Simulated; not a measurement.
# SnS2 (Berndtite-2T, P-3m1): from the cell to its phonons

Task: relax SnS2 (Berndtite-2T, P-3m1), then find its harmonic phonons.

Main program and level: unnamed code; DFT PBEsol, scalar-relativistic, plane waves, PAW.

**What experiment says.**

For SnS2, trigonal CdI2-type (bulk crystal, 300 K), “Chemical bonding origin of the unexpected isotropic physical properties in thermoelectric Mg3Sb2 and related materials” (2018, pmc:6226478) quotes earlier work: lattice constant a 3.6456 ± 0.0004 Å [literature value quoted from an earlier work]; lattice constant c 5.8934 ± 0.0011 Å [literature value quoted from an earlier work].

“Low-Frequency Raman Spectroscopy of Few-Layer 2H-SnS2” (2018, arxiv:1807.02214) quotes from earlier work for SnS2, 2H-SnS2 (trigonal, CdI2 type) (bulk 2H-SnS2 from literature): Raman mode (Eg, bulk) 205.5 cm⁻¹ [literature value quoted in the introduction]; Raman mode (A1g, bulk) 315 cm⁻¹ [literature value quoted in the introduction].

This is a report of a sequence of runs, with most program output left out.

The database entry behind the starting cell differs from later determinations by our own check (c about 0.5 % short), so it need not match the best structure at ambient conditions.

## 1. Starting point

Symmetry: P-3m1, No. 164, trigonal system. Conventional cell: a = 3.639 Å, b = 3.639 Å, c = 5.868 Å, α = 90.00°, β = 90.00°, γ = 120.00°. Nearest to Sn lie 6 S at 2.56 Å. Nearest to S lie 3 Sn at 2.56 Å. Farther neighbours and most contacts between anions are not listed.

## 2. Bringing the structure to rest

Harmonic phonons are second derivatives at a point where the forces vanish, and they are wanted at zero stress, so atoms and cell are relaxed first.

Input file input.yaml:

```yaml
crystal:
  lattice:
    - [3.639, 0.0, 0.0]
    - [-1.8195, 3.1514664444, 0.0]
    - [0.0, 0.0, 5.868]
  atoms:
    - { symbol: Sn, position: [0.0, 0.0, 0.0] }
    - { symbol: S, position: [0.3333333333, 0.6666666667, 0.25] }
    - { symbol: S, position: [0.6666666667, 0.3333333333, 0.75] }
kpoints:
  mp_grid: { grid: [9, 9, 4] }
hamiltonian:
  xc: pbesol
scf:
  occupations: { method: gaussian, width: 0.02 }
output:
  forces: true
  stress: true
  eigenvalues: true
relax:
  adjacent_minimum: "off"
  f_tol: 0.005
  max_steps: 80
  cell: { stress_tol: 0.05 }
```

Command:

```bash
$ dft run input.yaml --threads 4 --pin off --max-ram 14336MiB --backend cpu --events-out ev --progress --plain --runs-dir out
```

It took 4.7 s on 4 threads of Arm Neoverse V2, shared host; peak memory 0.39 GiB; 17 s of CPU time.

Relaxation path:

| step | energy less that of the first step (eV) | largest force component (eV/Å) | pressure (GPa) | volume (Å³) |
| --- | --- | --- | --- | --- |
| 1 | 0.0000 | 0.1006 | 1.16 | 67.30 |
| 2 | -0.0035 | 0.0175 | -0.35 | 69.28 |
| 3 | -0.0046 | 0.0370 | -0.12 | 69.13 |
| 4 | -0.0050 | 0.0001 | 0.08 | 69.46 |
| 5 | -0.0051 | 0.0039 | 0.05 | 69.83 |
| 6 | -0.0051 | 0.0006 | 0.01 | 69.98 |
| 7* | -0.0059 | 0.0000 | 0.01 | 69.98 |

Relaxation steps marked * repeat the geometry before them on a plane-wave basis chosen anew for their cell, so energy and pressure can jump there.

The run keeps the 12 symmetry operations that it works with, so distortions that break them were not tested.

| conventional cell, symmetrised | before | after | change |
| --- | --- | --- | --- |
| a (Å) | 3.639 | 3.651 | +0.3 % |
| b (Å) | 3.639 | 3.651 | +0.3 % |
| c (Å) | 5.868 | 6.062 | +3.3 % |
| volume (Å³/atom) | 22.43 | 23.33 | +4.0 % |

The atoms that moved most (Å, as changes of fractional coordinates times the final cell):

| atom | dx | dy | dz | length |
| --- | --- | --- | --- | --- |
| S2 | 0.000 | 0.000 | -0.042 | 0.042 |
| S3 | 0.000 | 0.000 | 0.042 | 0.042 |

The relaxed structure:

```xyz
3
Lattice="3.6511 0.0000 0.0000 -1.8255 3.1619 0.0000 0.0000 0.0000 6.0617" Properties=species:S:1:pos:R:3 pbc="T T T"
Sn    0.0000    0.0000    0.0000
S     0.0000    2.1080    1.4739
S     1.8255    1.0540    4.5878
```

This step gave:

| Property | Result |
| --- | --- |
| pressure | 0.007809 GPa |
| gap on the k-mesh | 1.464 eV |
| volume per atom | 23.33 Å³ |
| direct gap on mesh | 1.800 eV |

In this step the volume went from 22.43 to 23.33 Å³/atom.

## 3. Tight relaxation

Phonons need a cell at rest on their own settings, so the relaxation is repeated with tight tolerances on forces and stress, using the mesh and the filling of the phonon run that follows.

input.yaml, the sections that differ from step 2:

```yaml
crystal:
  lattice:
    - [3.6510812358, 0.0, 0.0]
    - [-1.8255406179, 3.1619291015, 0.0]
    - [0.0, 0.0, 6.0616989155]
  atoms:
    - { symbol: Sn, position: [0.0, 0.0, 0.0] }
    - { symbol: S, position: [0.3333333333, 0.6666666667, 0.243149399] }
    - { symbol: S, position: [0.6666666667, 0.3333333333, 0.756850601] }
scf:
  occupations: { method: fixed }
relax:
  adjacent_minimum: "off"
  f_tol: 0.001
  max_steps: 60
  cell: { stress_tol: 0.01 }
# kpoints, hamiltonian, output: as in step 2
```

Wall time 3.5 s (4 threads); peak memory 0.39 GiB; 13 s of CPU time.

Step by step:

| step | energy less that of the first step (eV) | largest force component (eV/Å) | pressure (GPa) | volume (Å³) |
| --- | --- | --- | --- | --- |
| 1 | 0.0000 | 0.0000 | 0.01 | 69.98 |
| 2 | 0.0000 | 0.0006 | 0.00 | 70.01 |
| 3 | 0.0000 | 0.0012 | -0.01 | 70.08 |
| 4 | 0.0000 | 0.0005 | 0.00 | 70.07 |
| 5* | 0.0000 | 0.0005 | 0.00 | 70.07 |

Relaxation steps marked * repeat the geometry before them on a plane-wave basis chosen anew for their cell, so energy and pressure can jump there.

The run keeps the 12 symmetry operations that it works with, so distortions that break them were not tested.

| conventional cell, symmetrised | before | after | change |
| --- | --- | --- | --- |
| a (Å) | 3.651 | 3.651 | -0.0 % |
| b (Å) | 3.651 | 3.651 | -0.0 % |
| c (Å) | 6.062 | 6.070 | +0.1 % |
| volume (Å³/atom) | 23.33 | 23.36 | +0.1 % |

Final coordinates:

```xyz
3
Lattice="3.6510 0.0000 0.0000 -1.8255 3.1618 0.0000 0.0000 0.0000 6.0699" Properties=species:S:1:pos:R:3 pbc="T T T"
Sn    0.0000    0.0000    0.0000
S     0.0000    2.1079    1.4739
S     1.8255    1.0539    4.5960
```

This step gave:

| Quantity | Value |
| --- | --- |
| pressure | 0.002496 GPa |
| gap on the k-mesh | 1.470 eV |
| volume per atom | 23.36 Å³ |

The largest force component left is 0.52 meV/Å and the pressure is 0.002 GPa, within the tolerances set. The cell now holds 23.36 Å³/atom.

## 4. Linear response at the zone centre

The zone centre comes first: it holds the modes that light can see, as far as symmetry allows. No field response is asked.

input.yaml, the sections that differ from step 3:

```yaml
crystal:
  lattice:
    - [3.6509775826, 0.0, 0.0]
    - [-1.8254887913, 3.1618393352, 0.0]
    - [0.0, 0.0, 6.0699048215]
  atoms:
    - { symbol: Sn, position: [0.0, 0.0, 0.0] }
    - { symbol: S, position: [0.3333333333, 0.6666666667, 0.2428275541] }
    - { symbol: S, position: [0.6666666667, 0.3333333333, 0.7571724459] }
output:
  eigenvalues: true
phonons:
  method: dfpt
# kpoints, hamiltonian, scf: as in step 3
# relax: removed
```

Wall time 11 s (4 threads); peak memory 0.65 GiB.

Numbers from this step:

| Item | Value |
| --- | --- |
| sum-rule residual before enforcement | 4.53e-4 eV/Å² |
| point group | -3m |
| highest optical mode at the zone centre (no LO-TO term) | 339.2 cm⁻¹ |
| lowest optical zone-centre mode | 200.1 cm⁻¹ |

Without the LO-TO term. Patterns of degenerate modes are one choice out of their space. Modes at Γ, with each element's share of the kinetic energy:

| mode | frequency (cm⁻¹) | symmetry | Sn % | S % |
| --- | --- | --- | --- | --- |
| 1 | 0.0 | acoustic | 65 | 35 |
| 2 | 0.0 | acoustic | 65 | 35 |
| 3 | 0.0 | acoustic | 65 | 35 |
| 4 | 200.1 | Eg | 0 | 100 |
| 5 | 200.1 | Eg | 0 | 100 |
| 6 | 203.9 | Eu | 35 | 65 |
| 7 | 203.9 | Eu | 35 | 65 |
| 8 | 303.9 | A1g | 0 | 100 |
| 9 | 339.2 | A2u | 35 | 65 |

Displacements in mode 5 (200.1 cm⁻¹), the largest set to 1:
```
Sn1  0.00  0.00  0.00
S2   0.14 -1.00  0.00
S3  -0.14  1.00  0.00
```

Displacements in mode 9 (339.2 cm⁻¹), the largest set to 1:
```
Sn1  0.00  0.00  0.54
S2   0.00  0.00 -1.00
S3   0.00  0.00 -1.00
```

Before it was imposed, the acoustic sum rule was missed by 4.5e-4 eV/Å². Small misses are needed for a sound result but don't prove that mesh and cutoff are converged. The lowest optical mode is real, 200 cm⁻¹.

## 5. Phonons on a q mesh

The mesh has a single point along some directions, so zone-edge points there are not solved. Linear response on a 3×3×1 q mesh gives force constants as far as a supercell of that size would.

input.yaml, as its differences from that of step 4:

```diff
@@ -19 +19,9 @@
   method: dfpt
+  qmesh: [3, 3, 1]
+  temperatures: { t_max: 1000, t_step: 50 }
+  qpath:
+    path:
+      - [[0.0, 0.0, 0.0], [0.5, 0.0, 0.0], [0.33333333, 0.33333333, 0.0], [0.0, 0.0, 0.0], [0.0, 0.0, 0.5], [0.5, 0.0, 0.5], [0.33333333, 0.33333333, 0.5], [0.0, 0.0, 0.5]]
+      - [[0.5, 0.0, 0.5], [0.5, 0.0, 0.0]]
+      - [[0.33333333, 0.33333333, 0.5], [0.33333333, 0.33333333, 0.0]]
+    npoints: 10
```

Elapsed: 45 s, on 4 threads; peak memory 0.81 GiB; 2.9 min of CPU time.

This step gave:

```yaml
sum_rule_residual_before_enforcement: 4.73e-5 eV/Å²
lowest_mode_on_the_q_mesh_acoustic_modes_at_gamma_apart: 56.69 cm⁻¹
highest_frequency_at_a_solved_wavevector_no_lo_to_term_at_gamma: 339.2 cm⁻¹
```

Frequencies (cm⁻¹) solved at each irreducible wavevector; negative means imaginary. Frequencies by wavevector, by row:

| q in reciprocal lattice units | star | mode 1 | mode 2 | mode 3 | mode 4 | mode 5 | mode 6 | mode 7 | mode 8 | mode 9 |
| --- | --- | --- | --- | --- | --- | --- | --- | --- | --- | --- |
| 0 0 0 | 1 | 0 | 0 | 0 | 200.1 | 200.1 | 203.9 | 203.9 | 303.9 | 339.2 |
| 0 0.3333 0 | 6 | 56.7 | 83.4 | 147.4 | 182.8 | 234.1 | 257.7 | 271.3 | 292.7 | 309.1 |
| 0.3333 0.3333 0 | 2 | 68.4 | 140.8 | 140.8 | 233.3 | 244.1 | 244.1 | 271.2 | 294.4 | 294.4 |

Symmetry leaves 3 wavevectors to solve. The lowest mode among them, the acoustic zeros apart, lies at q = (0, 0.333, 0) and is real, 56.7 cm⁻¹.

## 6. Results

```
space group after relaxation (within 0.01 Å)            : P-3m1
volume per atom                                         : 23.4 Å³
gap on the k-mesh                                       : 1.47 eV
highest optical mode at the zone centre (no LO-TO term) : 339 cm⁻¹
lowest optical zone-centre mode                         : 200 cm⁻¹
lowest mode on the q mesh (acoustic modes at Γ apart)   : 56.7 cm⁻¹
imaginary modes on the 3×3×1 q mesh                     : none
```

The structure is a minimum as far as tested: no mode is imaginary at the 3 irreducible wavevectors of the 3×3×1 mesh, and the softest away from the acoustic zeros lies at 57 cm⁻¹. Without the field, the optical modes at Γ span 200 to 339 cm⁻¹. The highest mode in this list at Γ, 339.2 cm⁻¹, has its largest share on S (65 % of the kinetic energy). The q mesh is too sparse to interpolate, so only the solved wavevectors are given. Where the field response was not run the interpolation lacks the dipole term, so the LO-TO splitting is missing from branches, density of states and sums. Spin-orbit coupling is left out, which can matter for the heavy elements here. These are harmonic frequencies at zero temperature: anharmonic shifts, linewidths and thermal expansion are left out.

Comparison with the measured values:

```
                    quantity  measured     PBEsol, PAW
      lattice constant a (Å)    3.6456  3.651 (+0.1 %)
      lattice constant c (Å)    5.8934  6.070 (+3.0 %)
 Raman mode, Eg, bulk (cm⁻¹)     205.5    200 (-2.6 %)
Raman mode, A1g, bulk (cm⁻¹)       315    304 (-3.5 %)
```

Measured values from pmc:6226478 (2018) and arxiv:1807.02214 (2018).

**Verdict.** The lattice constant a is off by +0.1 %: good agreement. The lattice constant c is off by +3.0 %: a clear miss. The Raman mode is off by -2.6 %: good agreement. The Raman mode is off by -3.5 %: fair agreement. The grades are ours: good and fair within 0.7 and 1.5 % for the lattice constant a, 0.8 and 2 % for the lattice constant c and 3 and 7 % for the Raman mode. For lattice constants and Raman mode the calculation has a static lattice, without zero-point motion or thermal expansion (measured at up to 300 K).

[Logs are printed without paths, hosts, clocks, repeated set-up lines and the standing remarks that a program may print on its own settings, such as how far it seeks lower states.]

[Hosts, paths, dates, database ids (printed as entryN), source tags and the programs' standing remarks are cut or masked in the printed files.]
